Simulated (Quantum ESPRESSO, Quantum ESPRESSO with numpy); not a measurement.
Computed results, one entry a study.

```xyz
2
Lattice="2.909 0.000 0.000 -1.455 2.520 0.000 0.000 0.000 2.657" Properties=species:S:1:pos:R:3 pbc="T T T" subject="Band extrema and thermoelectric coefficients of MgO" method="DFT PBEsol, scalar-relativistic, plane waves, PseudoDojo stringent norm-conserving pseudopotentials" program="Quantum ESPRESSO 7.5 and Quantum ESPRESSO with numpy post-processing" settings_of_one_run="cutoff 92 Ry, 9×9×8 k-mesh, fixed occupations, SCF threshold 1.00e-11 Ry" cost="6 runs, 64 s in all on 4 MPI ranks of Arm Neoverse V1, shared host (the runs of this entry)" notes="Semilocal functionals usually give gaps that are too small, and light masses that are too light along with them." gap="3.152 eV, indirect" valence_band_maximum="K" conduction_band_minimum="Γ" electron_masses_m="0.291, 0.31, 0.31" hole_masses_m="0.463, 11.9, 11.9" hole_valleys="2" seebeck_coefficient_at_300_k_p_type_1e19_cm_minus3_x_y_z="571, 571, 559 µV/K"
Mg    0.000    0.000    0.000
O     0.000    1.680    1.329
```

[Launcher and loader lines and one remark on files are left out of these logs.]

[Logs are printed without paths, hosts, clocks, repeated set-up lines and the standing remarks that a program may print on its own settings, such as how far it seeks lower states.]

[Hosts, paths, dates, database ids (printed as entryN), source tags and the programs' standing remarks are cut or masked in the printed files.]
